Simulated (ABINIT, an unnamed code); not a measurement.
# H (I4/mmm): response to strain, field and displacements

How stiff is H (I4/mmm), and how do its ions respond?

Program: ABINIT 10.8.3. Level of theory: DFT PBEsol, scalar-relativistic, plane waves, PseudoDojo norm-conserving pseudopotentials. Results are calculated unless marked as measured.

### Step 1. The structure

Symmetry: I4/mmm, No. 139, tetragonal system. Conventional cell: a = 3.465 Å, b = 3.465 Å, c = 4.496 Å, α = 90.00°, β = 90.00°, γ = 90.00°. H has 1 H at 0.76 Å nearest.

### Step 2. Relaxing the cell and atoms

Frequencies change by per cents with a per cent of volume, so the structure is first brought to rest at this level of theory.

The starting cell comes from a relaxation made beforehand in the unnamed code (PBEsol, PseudoDojo NC).

Contents of relax.abi:

```
# relaxation
ionmov 2
optcell 2
dilatmx 1.08
ntime 40
tolmxf 2.0d-06
tolvrs 1.0d-14
prtwf 0
prtden 0
chksymtnons 0

# basis, mesh and filling
ecut 32.0
ecutsm 0.5
ngkpt 8 8 8
nshiftk 1
shiftk 0.0 0.0 0.0
istwfk *1
occopt 1
nband 1
nstep 100
diemac 9.0
prtebands 0
prtgsr 0
useylm 1

# cell and atoms
acell 6.284066061 6.284066061 6.284066061
rprim 
    -0.5210473465 0.5210473465 0.6760320446
    0.5210473465 -0.5210473465 0.6760320446
    0.5210473465 0.5210473465 -0.6760320446
ntypat 1
znucl 1
natom 2
typat 1 1
xred 
    0.9156669538 0.9156669538 0.0
    0.0843330462 0.0843330462 0.0
pp_dirpath "./pseudo"
pseudos "H.upf"
```

Command:

```sh
$ OMP_NUM_THREADS=1 mpirun -n 2 abinit relax.abi > relax.log
```

Numbers of over 12 decimals in the logs are rounded to 6 here.

relax.abo, the main output file:

```text
[banners, grids, parts of the stress and lines that vanish by symmetry left out]
- input  file    -> relax.abi
- output file    -> relax.abo
- root for input  files -> relaxi
[...]
Symmetries : space group I4/m m m (#139); Bravais tI (body-center tetrag.)
[...]
mpw =        2008          nfft =       46656          nkpt =          59
[...]
== DATASET  1 ==================================================================
[...]
cutoff_energies: {ecut:  32.0, pawecutdg:  -1.0, }
[...]
ETOT  1  -1.142122    -1.142E+00 2.427E-05 5.519E+01
 ETOT  2  -1.147690    -5.568E-03 4.908E-08 2.756E+00
 ETOT  3  -1.147695    -5.022E-06 2.932E-08 1.483E-01
 ETOT  4  -1.147695    -5.836E-07 5.855E-09 1.009E-03
 ETOT  5  -1.147695    -1.071E-08 1.157E-10 2.226E-05
[...]
At SCF step   11       vres2   =  1.99E-16 < tolvrs=  1.00E-14 =>converged.
[...]
sigma(1 1)= -5.61297019E-07  sigma(3 2)=  0.00000000E+00
  sigma(2 2)= -5.61297019E-07  sigma(3 1)=  0.00000000E+00
  sigma(3 3)= -1.52908324E-07  sigma(2 1)=  0.00000000E+00
[...]
convergence: {deltae:  6.217E-15, res2:  1.987E-16, residm:  1.735E-21, diffor: null, }
etotal    :  -1.14769513E+00
[...]
ETOT  1  -1.147695    -1.148E+00 8.805E-13 1.299E-05
[...]
At SCF step    7       vres2   =  2.57E-16 < tolvrs=  1.00E-14 =>converged.
[...]
sigma(1 1)= -5.59402601E-07  sigma(3 2)=  0.00000000E+00
  sigma(2 2)= -5.59402601E-07  sigma(3 1)=  0.00000000E+00
  sigma(3 3)= -1.58581317E-07  sigma(2 1)=  0.00000000E+00
[...]
convergence: {deltae:  2.132E-14, res2:  2.566E-16, residm:  2.486E-21, diffor: null, }
etotal    :  -1.14769514E+00
[...]
ETOT  1  -1.147685    -1.148E+00 2.715E-10 7.799E-01
[...]
At SCF step    9       vres2   =  5.96E-15 < tolvrs=  1.00E-14 =>converged.
[...]
sigma(1 1)= -4.43648938E-07  sigma(3 2)=  0.00000000E+00
  sigma(2 2)= -4.43648938E-07  sigma(3 1)=  0.00000000E+00
  sigma(3 3)= -6.99363388E-07  sigma(2 1)=  0.00000000E+00
[...]
convergence: {deltae: -6.772E-14, res2:  5.959E-15, residm:  3.023E-20, diffor: null, }
etotal    :  -1.14769600E+00
[...]
ETOT  1  -1.147496    -1.147E+00 1.384E-09 1.195E+01
[...]
At SCF step   10       vres2   =  2.24E-15 < tolvrs=  1.00E-14 =>converged.
[...]
sigma(1 1)=  6.46237703E-08  sigma(3 2)=  0.00000000E+00
  sigma(2 2)=  6.46237703E-08  sigma(3 1)=  0.00000000E+00
  sigma(3 3)= -5.40699754E-07  sigma(2 1)=  0.00000000E+00
[...]
convergence: {deltae:  2.442E-15, res2:  2.237E-15, residm:  1.986E-20, diffor: null, }
etotal    :  -1.14769696E+00
[...]
ETOT  1  -1.147688    -1.148E+00 4.043E-01 8.395E-01
[...]
sigma(1 1)=  2.45334298E-07  sigma(3 2)=  0.00000000E+00
  sigma(2 2)=  2.45334298E-07  sigma(3 1)=  0.00000000E+00
[...]
convergence: {deltae: -1.157E-13, res2:  5.135E-15, residm:  3.216E-20, diffor: null, }
etotal    :  -1.14769737E+00
[...]
ETOT  1  -1.147666    -1.148E+00 4.031E-10 1.955E+00
[...]
convergence: {deltae:  2.109E-14, res2:  3.150E-16, residm:  2.511E-21, diffor: null, }
etotal    :  -1.14769674E+00
[...]
ETOT  1  -1.141806    -1.142E+00 4.922E-02 3.450E+02
[...]
convergence: {deltae: -1.510E-14, res2:  9.536E-17, residm:  1.727E-21, diffor: null, }
etotal    :  -1.14755417E+00
[...]
ETOT  1  -1.136796    -1.137E+00 1.482E-08 2.788E+02
[...]
convergence: {deltae:  4.752E-14, res2:  4.134E-15, residm:  5.776E-20, diffor: null, }
etotal    :  -1.14769709E+00
[...]
ETOT  1  -1.147691    -1.148E+00 9.553E+00 4.778E-01
[...]
convergence: {deltae: -3.664E-14, res2:  3.635E-15, residm:  2.306E-20, diffor: null, }
etotal    :  -1.14769746E+00
[...]
ETOT  1  -1.147599    -1.148E+00 2.920E-01 6.504E+00
[...]
convergence: {deltae:  2.887E-15, res2:  9.011E-16, residm:  5.457E-21, diffor: null, }
etotal    :  -1.14769605E+00
[...]
convergence: {deltae:  2.154E-14, res2:  4.744E-16, residm:  3.787E-21, diffor: null, }
etotal    :  -1.14769742E+00
[...]
convergence: {deltae:  5.529E-14, res2:  2.345E-16, residm:  1.919E-21, diffor: null, }
etotal    :  -1.14769715E+00
[...]
convergence: {deltae: -2.087E-14, res2:  4.639E-15, residm:  2.927E-20, diffor: null, }
etotal    :  -1.14769751E+00
[...]
convergence: {deltae: -7.550E-15, res2:  3.589E-16, residm:  2.266E-21, diffor: null, }
etotal    :  -1.14769750E+00
[...]
convergence: {deltae:  4.796E-14, res2:  6.356E-15, residm:  3.642E-20, diffor: null, }
etotal    :  -1.14769751E+00
[...]
convergence: {deltae: -3.553E-15, res2:  2.530E-15, residm:  1.568E-20, diffor: null, }
etotal    :  -1.14769751E+00
[...]
convergence: {deltae:  2.887E-15, res2:  6.194E-15, residm:  2.753E-20, diffor: null, }
etotal    :  -1.14769751E+00
[...]
convergence: {deltae:  9.326E-15, res2:  2.058E-16, residm:  1.903E-21, diffor: null, }
etotal    :  -1.14769752E+00
[...]
ETOT  1  -1.147698    -1.148E+00 4.651E-11 5.718E-03
[...]
convergence: {deltae: -5.218E-14, res2:  5.525E-16, residm:  4.681E-20, diffor: null, }
etotal    :  -1.14769752E+00
[...]
ETOT  1  -1.147698    -1.148E+00 1.261E-10 7.665E-02
[...]
convergence: {deltae:  3.264E-14, res2:  7.004E-16, residm:  8.894E-21, diffor: null, }
etotal    :  -1.14769753E+00
[...]
ETOT  1  -1.147698    -1.148E+00 9.697E-10 4.131E-01
[...]
convergence: {deltae:  3.508E-14, res2:  4.237E-15, residm:  3.184E-20, diffor: null, }
etotal    :  -1.14769755E+00
[...]
ETOT  1  -1.147697    -1.148E+00 4.508E-08 9.580E-01
[...]
convergence: {deltae: -7.772E-15, res2:  2.807E-15, residm:  4.478E-20, diffor: null, }
etotal    :  -1.14769757E+00
[...]
ETOT  1  -1.147697    -1.148E+00 3.762E-09 1.847E-01
[...]
At SCF step    8       vres2   =  6.13E-15 < tolvrs=  1.00E-14 =>converged.
[...]
sigma(2 2)=  3.90045646E-08  sigma(3 1)=  0.00000000E+00
  sigma(3 3)=  5.56491660E-09  sigma(2 1)=  0.00000000E+00
[...]
convergence: {deltae: -1.332E-15, res2:  6.129E-15, residm:  2.965E-20, diffor: null, }
etotal    :  -1.14769758E+00
[...]
ETOT  1  -1.147698    -1.148E+00 2.989E-08 2.013E-02
[...]
ETOT  7  -1.147698    -1.523E-13 1.051E-18 9.679E-14
 ETOT  8  -1.147698     9.481E-14 8.963E-21 2.253E-15
 At SCF step    8       vres2   =  2.25E-15 < tolvrs=  1.00E-14 =>converged.
[...]
sigma(1 1)=  6.91677793E-09  sigma(3 2)=  0.00000000E+00
  sigma(2 2)=  6.91677793E-09  sigma(3 1)=  0.00000000E+00
  sigma(3 3)=  5.17565956E-10  sigma(2 1)=  0.00000000E+00
[...]
convergence: {deltae:  9.481E-14, res2:  2.253E-15, residm:  8.963E-21, diffor: null, }
etotal    :  -1.14769758E+00
[...]
At Broyd/MD step  24, gradients are converged :
[...]
sigma(1 1)=  6.91677793E-09  sigma(3 2)=  0.00000000E+00
  sigma(2 2)=  6.91677793E-09  sigma(3 1)=  0.00000000E+00
  sigma(3 3)=  5.17565956E-10  sigma(2 1)=  0.00000000E+00
[...]
- sigma(1 1)=  2.03498633E-04  sigma(3 2)=  0.00000000E+00
- sigma(2 2)=  2.03498633E-04  sigma(3 1)=  0.00000000E+00
- sigma(3 3)=  1.52273161E-05  sigma(2 1)=  0.00000000E+00
[...]
fcart      3.4781193894E-24  1.0095564290E-23  1.2248350655E-07
           strten      6.9167779313E-09  6.9167779313E-09  5.1756595597E-10
================================================================================

[key lines of the parts left out:]
pressure_GPa:  -1.4074E-04
Total energy (etotal) [Ha]= -1.14769758247987E+00
```

Wall time 77 s (2 MPI ranks of Arm Neoverse N1, shared host).

Relaxation path (22 of 24):

```tsv
step	energy less that of the first step (eV)	largest force (eV/Å)	volume (Å³)
1	0.0000	0.0002	27.00
2	0.0000	0.0002	27.00
3	0.0000	0.0034	27.29
4	0.0000	0.0066	28.50
5	-0.0001	0.0019	28.23
6	0.0000	0.0019	28.73
8	-0.0001	0.0007	28.40
9	-0.0001	0.0007	28.17
10	0.0000	0.0004	27.30
11	-0.0001	0.0001	27.92
12	-0.0001	0.0004	28.36
13	-0.0001	0.0001	28.10
14	-0.0001	0.0001	28.03
15	-0.0001	0.0002	28.07
16	-0.0001	0.0002	28.07
17	-0.0001	0.0002	28.08
19	-0.0001	0.0002	28.09
20	-0.0001	0.0002	28.10
21	-0.0001	0.0002	28.09
22	-0.0001	0.0002	28.07
23	-0.0001	0.0001	28.03
24	-0.0001	0.0000	28.01
```

```tsv
conventional cell, symmetrised	before	after	change
a (Å)	3.465	3.529	+1.8 %
b (Å)	3.465	3.529	+1.8 %
c (Å)	4.496	4.499	+0.1 %
volume (Å³/atom)	13.50	14.01	+3.8 %
```

Final coordinates:

```xyz
2
Lattice="-1.7644 1.7644 2.2497 1.7644 -1.7644 2.2497 1.7644 1.7644 -2.2497" Properties=species:S:1:pos:R:3 pbc="T T T"
H     0.0000    0.0000    4.1203
H     0.0000    0.0000    0.3791
```

Numbers from this step:

```
volume per atom : 14.01 Å³
pressure        : -1.41e-4 GPa
```

The volume changes by +3.8 % from the cell with which this run began.

### Step 3. Ground state

The response is built on these wavefunctions, so the potential is converged far more tightly than an energy would need. ecutsm smooths the kinetic energy at the cutoff, which the strain response needs since the basis changes with the cell.

Contents of gs.abi:

```
# ground state
tolvrs 1.0d-16
prtden 1
prtwf 1

# basis, mesh and filling
ecut 32.0
ecutsm 0.5
ngkpt 8 8 8
nshiftk 1
shiftk 0.0 0.0 0.0
istwfk *1
occopt 1
nband 1
nstep 100
diemac 9.0
prtebands 0
prtgsr 0
useylm 1

# cell and atoms
acell 6.348877279 6.348877279 6.348877279
rprim 
    -0.5251691409 0.5251691409 0.6696228393
    0.5251691409 -0.5251691409 0.6696228393
    0.5251691409 0.5251691409 -0.6696228393
ntypat 1
znucl 1
natom 2
typat 1 1
xred 
    0.9157347904 0.9157347904 0.0
    0.0842652096 0.0842652096 0.0
pp_dirpath "./pseudo"
pseudos "H.upf"
```

Command:

```sh
$ OMP_NUM_THREADS=1 mpirun -n 2 abinit gs.abi > gs.log
```

gs.abo, the main output file:

```text
[banners, grids, parts of the stress and lines that vanish by symmetry left out]
- input  file    -> gs.abi
- output file    -> gs.abo
- root for input  files -> gsi
[...]
Symmetries : space group I4/m m m (#139); Bravais tI (body-center tetrag.)
[...]
mpw =        1654          nfft =       46656          nkpt =          59
[...]
== DATASET  1 ==================================================================
[...]
cutoff_energies: {ecut:  32.0, pawecutdg:  -1.0, }
[...]
ETOT  1  -1.142016    -1.142E+00 1.482E-05 5.774E+01
 ETOT  2  -1.147691    -5.676E-03 5.011E-08 3.027E+00
 ETOT  3  -1.147697    -5.270E-06 2.928E-08 1.694E-01
 ETOT  4  -1.147697    -6.474E-07 6.344E-09 1.037E-03
 ETOT  5  -1.147697    -1.056E-08 1.076E-10 2.578E-05
[...]
ETOT 11  -1.147697    -4.374E-14 1.829E-21 3.259E-16
 ETOT 12  -1.147697     6.151E-14 4.861E-23 2.370E-18
 At SCF step   12       vres2   =  2.37E-18 < tolvrs=  1.00E-16 =>converged.
[...]
sigma(1 1)=  6.91684228E-09  sigma(3 2)=  0.00000000E+00
  sigma(2 2)=  6.91684228E-09  sigma(3 1)=  0.00000000E+00
  sigma(3 3)= -5.52548169E-10  sigma(2 1)=  0.00000000E+00
[...]
convergence: {deltae:  6.151E-14, res2:  2.370E-18, residm:  4.861E-23, diffor: null, }
etotal    :  -1.14769736E+00
[...]
sigma(1 1)=  6.91684228E-09  sigma(3 2)=  0.00000000E+00
  sigma(2 2)=  6.91684228E-09  sigma(3 1)=  0.00000000E+00
  sigma(3 3)= -5.52548169E-10  sigma(2 1)=  0.00000000E+00
[...]
- sigma(1 1)=  2.03500526E-04  sigma(3 2)=  0.00000000E+00
- sigma(2 2)=  2.03500526E-04  sigma(3 1)=  0.00000000E+00
- sigma(3 3)= -1.62565284E-05  sigma(2 1)=  0.00000000E+00
[...]
fcart     -2.9111038993E-25 -1.9454716150E-24 -1.8772757702E-08
           strten      6.9168422760E-09  6.9168422760E-09 -5.5254816899E-10
================================================================================

[key lines of the parts left out:]
pressure_GPa:  -1.3025E-04
```

Run time: 5 s. Hardware: 2 MPI ranks; 9.7 s of CPU time.

Read from the output:

```yaml
pressure: -1.30e-4 GPa
```

The cell stands at -1.3e-4 GPa, close enough for phonons.

### Step 4. The gap at rest

Empty bands on the ground state's density check that the gap assumed so far is there in this cell.

Contents of gap.abi:

```
# empty bands on the ground state's density
iscf -2
getden_filepath "gso_DEN"
tolwfr 1.0d-12
nbdbuf 2
prtwf 0

# basis, mesh and filling
ecut 32.0
ecutsm 0.5
ngkpt 8 8 8
nshiftk 1
shiftk 0.0 0.0 0.0
istwfk *1
occopt 1
nband 5
nstep 100
diemac 9.0
prtebands 0
prtgsr 0
useylm 1

# cell and atoms
acell 6.348877279 6.348877279 6.348877279
rprim 
    -0.5251691409 0.5251691409 0.6696228393
    0.5251691409 -0.5251691409 0.6696228393
    0.5251691409 0.5251691409 -0.6696228393
ntypat 1
znucl 1
natom 2
typat 1 1
xred 
    0.9157347904 0.9157347904 0.0
    0.0842652096 0.0842652096 0.0
pp_dirpath "./pseudo"
pseudos "H.upf"
```

Command:

```sh
$ OMP_NUM_THREADS=1 mpirun -n 2 abinit gap.abi > gap.log
```

gap.abo, the main output file:

```text
[banners, grids, parts of the stress and lines that vanish by symmetry left out]
- input  file    -> gap.abi
- output file    -> gap.abo
- root for input  files -> gapi
[...]
Symmetries : space group I4/m m m (#139); Bravais tI (body-center tetrag.)
[...]
mpw =        1654          nfft =       46656          nkpt =          59
[...]
== DATASET  1 ==================================================================
[...]
cutoff_energies: {ecut:  32.0, pawecutdg:  -1.0, }
[...]
-outvars: echo values of variables after computation
            acell      6.3488772790E+00  6.3488772790E+00  6.3488772790E+00 Bohr
================================================================================
```

Wall time 5.6 s (2 MPI ranks); 11 s of CPU time.

Read from the output:

```
gap on the k-mesh : 8.987 eV
```

In this cell the gap on the mesh is 9.0 eV, indirect (smallest direct 9.6 eV), so fixed occupations hold.

[end of part 1 of 3]

[Host names and launcher messages were left out of these logs when they were recorded.]

[Logs are printed without paths, hosts, clocks, repeated set-up lines and the standing remarks that a program may print on its own settings, such as how far it seeks lower states.]

[Hosts, paths, dates, database ids (printed as entryN), source tags and the programs' standing remarks are cut or masked in the printed files.]
